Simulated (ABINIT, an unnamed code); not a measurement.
**KRb2InF6 (Fm-3m): G0W0 on several meshes in ABINIT**

Aim: the GW shift of KRb2InF6 (Fm-3m) against the k mesh.

Program: ABINIT 10.8.3. Level of theory: LDA and many-body steps on it, plane waves. Results are calculated unless marked as measured.

Most raw output is cut from this account.

### 1. Starting point

The structure is cubic, space group Fm-3m (No. 225). Conventional cell: a = 9.091 Å, b = 9.091 Å, c = 9.091 Å, α = 90.00°, β = 90.00°, γ = 90.00°. Nearest to K lie 6 F at 2.47 Å. Nearest to Rb lie 12 F at 3.22 Å. Nearest to In lie 6 F at 2.07 Å. Nearest to F lie 1 In at 2.07 Å and 1 K at 2.47 Å and 4 Rb at 3.22 Å. Farther neighbours and most contacts between anions are not listed.

Coordinates:

```cif
data_structure
_symmetry_space_group_name_H-M 'Fm-3m'
_symmetry_Int_Tables_number 225
_cell_length_a 9.0910
_cell_length_b 9.0910
_cell_length_c 9.0910
_cell_angle_alpha 90.000
_cell_angle_beta 90.000
_cell_angle_gamma 90.000
_cell_volume 751.34
loop_
_atom_site_label
_atom_site_type_symbol
_atom_site_symmetry_multiplicity
_atom_site_Wyckoff_symbol
_atom_site_fract_x
_atom_site_fract_y
_atom_site_fract_z
_atom_site_occupancy
K1 K 4 b 0.50000 0.00000 0.00000 1
Rb1 Rb 8 c 0.25000 0.75000 0.75000 1
In1 In 4 a 0.00000 0.00000 0.00000 1
F1 F 24 e 0.50000 0.00000 0.72800 1
```

The cell and positions come from the Crystallography Open Database and are kept as given unless a step says otherwise.

### 2. Empty states on the mesh, 2×2×2 mesh, 472 bands

This step: ABINIT 10.8.3; DFT, LDA, plane waves, norm-conserving pseudopotentials.

The sums over transitions need many empty states on a uniform mesh; this step solves for them.

Input file run.abi:

```
acell 3*1.0 Angstrom
rprim 
  -0.000000000000 4.545515000000 4.545515000000
  4.545515000000 -0.000000000000 4.545515000000
  4.545515000000 4.545515000000 -0.000000000000
ntypat 4
znucl 19 37 49 9
natom 10
typat 1 2 2 3 4 4 4 4 4 4
xred 
  0.500000000000 0.500000000000 0.500000000000
  0.250000000000 0.250000000000 0.250000000000
  0.750000000000 0.750000000000 0.750000000000
  0.000000000000 -0.000000000000 -0.000000000000
  0.228000000000 0.228000000000 0.772000000000
  0.772000000000 0.772000000000 0.228000000000
  0.772000000000 0.228000000000 0.228000000000
  0.228000000000 0.772000000000 0.772000000000
  0.228000000000 0.772000000000 0.228000000000
  0.772000000000 0.228000000000 0.772000000000
pp_dirpath "pseudos"
pseudos "K.upf, Rb.upf, In.upf, F.upf"
ecut 36
ngkpt 2 2 2
nshiftk 1
shiftk 0 0 0
kptopt 1
chksymbreak 0
iscf -2
irdden 1
istwfk *1
nband 472
nbdbuf 42
tolwfr 1e-09
nstep 60
prtvol 0
indata_prefix "in"
outdata_prefix "out"
tmpdata_prefix "tmp"
```

Launch:

```sh
$ OMP_NUM_THREADS=2 mpirun -n 3 abinit run.abi > log
```

It took 7.5 min on 3 MPI ranks of Intel Xeon 6975P-C (Granite Rapids), shared host; peak memory 0.81 GiB.

This step gave:

```yaml
gap: 5.266 eV
k_of_the_valence_top: 0.5, 0, 0
k_of_the_conduction_bottom: 0, 0, 0
least_direct_gap: 5.358 eV
k_points_computed: 3
lowest_point_of_the_top_converged_band_above_the_valence_top: 90.6147 eV
```

On this mesh the gap is 5.266 eV.

The density comes from a self-consistent run that is not shown.

### 3. Screening, 2×2×2 mesh, 202 bands, screening to 141.5 eV

The RPA dielectric matrix is built and inverted for each q.

This step: RPA screening on LDA, plane waves, norm-conserving pseudopotentials.

Changes to run.abi since step 2:

```diff
@@ -28,10 +28,11 @@
 chksymbreak 0
-iscf -2
-irdden 1
 istwfk *1
-nband 472
-nbdbuf 42
-tolwfr 1e-09
-nstep 60
-prtvol 0
+occopt 1
+irdwfk 1
+optdriver 3
+nband 202
+ecuteps 5.2
+inclvkb 2
+awtr 1
+symchi 1
 indata_prefix "in"
```

Launch:

```sh
$ OMP_NUM_THREADS=1 mpirun -n 8 abinit run.abi > log
```

Run time: 71 s. Hardware: 8 MPI ranks; peak memory 4.7 GiB; 9.4 min of CPU time.

This step gave:

- ε∞ with local fields, on this mesh, along the program's q direction: 2.073
- the same without local fields: 2.282
- plasma frequency: 25.70 eV
- plane waves in the screening matrix: 725

Local fields lower ε∞ by 9 %. On a Γ-centred mesh this coarse the value itself is usually too large, while a short band sum pulls it down.

### 4. 2×2×2

The self-energy is evaluated for the states that the input lists, and the levels follow from it, in one-shot runs by the linearised quasiparticle equation.

This step: G0W0 on LDA, plane waves, norm-conserving pseudopotentials.

Changes to run.abi since step 3:

```diff
@@ -31,8 +31,17 @@
 irdwfk 1
-optdriver 3
+optdriver 4
 nband 202
+gwcalctyp 0
+ecutsigx 36
+symsigma 1
+nkptgw 2
+kptgw 
+  0.5000000000 0.0000000000 0.0000000000
+  0.0000000000 0.0000000000 0.0000000000
+bdgw 
+  44 47
+  43 48
 ecuteps 5.2
-inclvkb 2
-awtr 1
-symchi 1
+irdscr 1
+ppmodel 1
 indata_prefix "in"
```

It took 32 s on 8 MPI ranks; peak memory 3.6 GiB.

Numbers from this step:

* G0W0 gap on the points computed: 8.934 eV
* starting gap on the mesh: 5.266 eV
* k of the valence top: 0.5, 0, 0
* k of the conduction bottom: 0, 0, 0
* Z at the valence top: 0.811
* Z at the conduction bottom: 0.886
* least direct G0W0 gap on the computed points: 9.229 eV

The gap on the mesh goes from 5.27 eV to 8.93 eV, a correction of +3.67 eV.

### 5. Empty states on the mesh, 4×4×4 mesh, 222 bands

This step: DFT, LDA, plane waves, norm-conserving pseudopotentials.

Changes to run.abi since step 4:

```diff
@@ -23,3 +23,3 @@
 ecut 36
-ngkpt 2 2 2
+ngkpt 4 4 4
 nshiftk 1
@@ -28,20 +28,10 @@
 chksymbreak 0
+iscf -2
+irdden 1
 istwfk *1
-occopt 1
-irdwfk 1
-optdriver 4
-nband 202
-gwcalctyp 0
-ecutsigx 36
-symsigma 1
-nkptgw 2
-kptgw 
-  0.5000000000 0.0000000000 0.0000000000
-  0.0000000000 0.0000000000 0.0000000000
-bdgw 
-  44 47
-  43 48
-ecuteps 5.2
-irdscr 1
-ppmodel 1
+nband 222
+nbdbuf 20
+tolwfr 1e-09
+nstep 60
+prtvol 0
 indata_prefix "in"
```

Elapsed: 3.1 min, on 8 MPI ranks; peak memory 1.2 GiB; 25 min of CPU time.

Numbers from this step:

```yaml
gap: 5.266 eV
k_of_the_valence_top: 0.5, 0, 0
k_of_the_conduction_bottom: 0, 0, 0
least_direct_gap: 5.358 eV
k_points_computed: 8
lowest_point_of_the_top_converged_band_above_the_valence_top: 49.73 eV
```

On this mesh the gap is 5.266 eV.

### 6. Screening, 4×4×4 mesh, 202 bands, screening to 141.5 eV

This step: RPA screening on LDA, plane waves, norm-conserving pseudopotentials.

Changes to run.abi since step 5:

```diff
@@ -28,10 +28,11 @@
 chksymbreak 0
-iscf -2
-irdden 1
 istwfk *1
-nband 222
-nbdbuf 20
-tolwfr 1e-09
-nstep 60
-prtvol 0
+occopt 1
+irdwfk 1
+optdriver 3
+nband 202
+ecuteps 5.2
+inclvkb 2
+awtr 1
+symchi 1
 indata_prefix "in"
```

The job ended after 7.4 min (8 MPI ranks; peak memory 9 GiB).

This step gave:

```yaml
eps_infinity_with_local_fields_on_this_mesh_along_the_program_s_q_direction: 2.064
the_same_without_local_fields: 2.273
plasma_frequency: 25.70 eV
plane_waves_in_the_screening_matrix: 725
```

### 7. 4×4×4

This step: G0W0 on LDA, plane waves, norm-conserving pseudopotentials.

Changes to run.abi since step 6:

```diff
@@ -31,8 +31,17 @@
 irdwfk 1
-optdriver 3
+optdriver 4
 nband 202
+gwcalctyp 0
+ecutsigx 36
+symsigma 1
+nkptgw 2
+kptgw 
+  0.5000000000 0.0000000000 0.0000000000
+  0.0000000000 0.0000000000 0.0000000000
+bdgw 
+  44 47
+  43 48
 ecuteps 5.2
-inclvkb 2
-awtr 1
-symchi 1
+irdscr 1
+ppmodel 1
 indata_prefix "in"
```

Run time: 77 s. Hardware: 8 MPI ranks; peak memory 7.7 GiB.

Numbers from this step:

| Quantity | Value |
| --- | --- |
| G0W0 gap on the points computed | 9.068 eV |
| starting gap on the mesh | 5.266 eV |
| k of the valence top | 0.5, 0, 0 |
| k of the conduction bottom | 0, 0, 0 |
| Z at the valence top | 0.807 |
| Z at the conduction bottom | 0.883 |
| least direct G0W0 gap on the computed points | 9.359 eV |

Against G0W0 in ABINIT (2×2×2 mesh, 202 bands, screening to 141.5 eV, Godby-Needs plasmon pole), the gap moves by +0.134 eV.

### 8. The runs together

Times are wall times on 8 MPI ranks of Intel Xeon 6975P-C (Granite Rapids), shared host, good to a factor of about two. A run's time includes the screening step that it read.

```tsv
run	mesh	bands	screening cutoff (eV)	DFT gap (eV)	gap on the mesh (eV)	direct (eV)	ε∞ used	time
2×2×2	2×2×2	202	141.5	5.266	8.934	9.229	2.07	1.7 min
4×4×4	4×4×4	202	141.5	5.266	9.068	9.359	2.06	8.6 min
```

### 9. What came out

| Property | Result |
| --- | --- |
| 2×2×2 | 8.934 eV |
| 4×4×4 | 9.068 eV |
| known limits | not at the basis limit; no spin-orbit coupling; coarse k mesh |

What this shows: 4×4×4: +0.134 eV against 2×2×2. Bands and cutoff are finite, so the gap is not at the basis limit. The miss can reach some tenths of an eV and take either sign; the mesh is an error of its own. In the G0W0 runs levels were corrected at 2 k points alone, so a gap called «on the mesh» is the least over those, and an edge elsewhere would be missed. The 2×2×2 mesh is coarse for this cell, which bears on the long-range parts of exchange and screening. The many-body steps are scalar-relativistic: spin-orbit coupling is not in them.

[Paths, hosts, dates, memory and timing lines, banners, echoed tables and standing remarks are left out of the program output.]

[Logs are printed without paths, hosts, clocks, repeated set-up lines and the standing remarks that a program may print on its own settings, such as how far it seeks lower states.]

[Runs of the session that timed out or met a known fault of the program may be left out.]

[Hosts, paths, dates, database ids (printed as entryN), source tags and the programs' standing remarks are cut or masked in the printed files.]

[G0W0 gaps are taken among the corrected bands and points alone; a level outside them can change the order at an edge.]

[Where the unnamed code stands beside ABINIT at settings called matched, ABINIT's density can come from a denser mesh and the files from another edition; pairs whose starting gaps differed by over 0.03 eV were left out, so agreement reads better than it is.]
